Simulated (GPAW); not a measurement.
Consider CaF2 (Fluorite, Fm-3m).

```xyz
3
Lattice="0.0000 2.7310 2.7310 2.7310 0.0000 2.7310 2.7310 2.7310 0.0000" Properties=species:S:1:pos:R:3 pbc="T T T"
Ca    0.0000    0.0000    0.0000
F     4.0965    4.0965    4.0965
F     1.3655    1.3655    1.3655
```

Absorber: atom 2, with 4 Ca at 2.37 Å (tetrahedral, site symmetry -43m). Method: GPAW, PBE, full core hole (charged cell), 12-atom cell with 5.5 Å between holes, 4×4×4 k points, dipole transitions, Gaussian full width 0.9 eV up to 4 eV, rising linearly to 3.5 eV at 25 eV.

Q: Where do the maxima of the F K edge fall?

Main maxima up to 24 eV above the zero (height): 1.5 eV (2.16), 3.4 eV (2.61), 7.5 eV (1.60), 10.2 eV (1.22) and 17.9 eV (1.07). A K edge sees empty p states on the absorber. The total-energy difference plus the lowest empty eigenvalue puts the zero at 696.07 eV. One term is added: -9.97 eV, since the hole is spin-paired here and a spin-polarised one costs that much less in the free atom (computed apart). The photon energy is then 686.10 eV. The functional and the charged cell's background leave an error of a few eV in such absolute values.

The F K spectrum (energy from the lowest empty level; intensity scaled to a mean of 1 over the first 20 eV):

| E (eV) | intensity |
| --- | --- |
| -2.00 | 0.00 |
| -1.25 | 0.00 |
| -0.50 | 0.00 |
| 0.25 | 0.07 |
| 1.00 | 1.22 |
| 1.75 | 1.81 |
| 2.50 | 1.04 |
| 3.25 | 2.49 |
| 4.00 | 1.26 |
| 4.75 | 0.38 |
| 5.50 | 0.46 |
| 6.25 | 0.56 |
| 7.00 | 1.35 |
| 7.75 | 1.50 |
| 8.50 | 1.03 |
| 9.25 | 1.03 |
| 10.00 | 1.21 |
| 10.75 | 1.12 |
| 11.50 | 0.85 |
| 12.25 | 0.75 |
| 13.00 | 0.77 |
| 13.75 | 0.77 |
| 14.50 | 0.78 |
| 15.25 | 0.80 |
| 16.00 | 0.83 |
| 16.75 | 0.91 |
| 17.50 | 1.04 |
| 18.25 | 1.05 |
| 19.00 | 0.89 |
| 19.75 | 0.68 |
| 20.50 | 0.54 |
| 21.25 | 0.45 |
| 22.00 | 0.42 |
| 22.75 | 0.42 |
| 23.50 | 0.50 |
| 24.25 | 0.63 |
| 25.00 | 0.82 |
| 25.75 | 1.02 |
| 26.50 | 1.22 |
| 27.25 | 1.37 |
| 28.00 | 1.48 |
| 28.75 | 1.52 |
| 29.50 | 1.49 |

The holes are only 5.5 Å apart, so the shape is probably not converged with cell size; no larger cell was run here. The mesh is coarse (0.29 Å⁻¹ between points), so small maxima may be mesh ripples. The structure is a published determination, not relaxed.

What the underlying runs cost (GPAW, PBE, CaF2, cutoff 500 eV), all on 4 MPI ranks of Intel Xeon 6975P-C (Granite Rapids), shared host:

| run | atoms | k-mesh | spectrum's k-mesh | empty bands | core hole | wall time |
| --- | --- | --- | --- | --- | --- | --- |
| SCF | 3 | 8×8×8 | – | – | – | 4 s |
| core-level spectrum | 12 | 4×4×4 | 4×4×4 | 100 | FCH | 34 s |

[Banner, clock and machine lines of the logs are left out without a mark of their own.]

[Logs are printed without paths, hosts, clocks, repeated set-up lines and the standing remarks that a program may print on its own settings, such as how far it seeks lower states.]

[Hosts, paths, dates, database ids (printed as entryN), source tags and the programs' standing remarks are cut or masked in the printed files.]

[Lists of maxima count a maximum above −3 eV only where it reaches 4 % of the highest in the window and stands out from its surroundings by 2 % of it (1.5 % where it reaches 55 %); shoulders and weaker maxima are passed over, and of the rest the first, up to two pre-edge ones and the few strongest are named.]
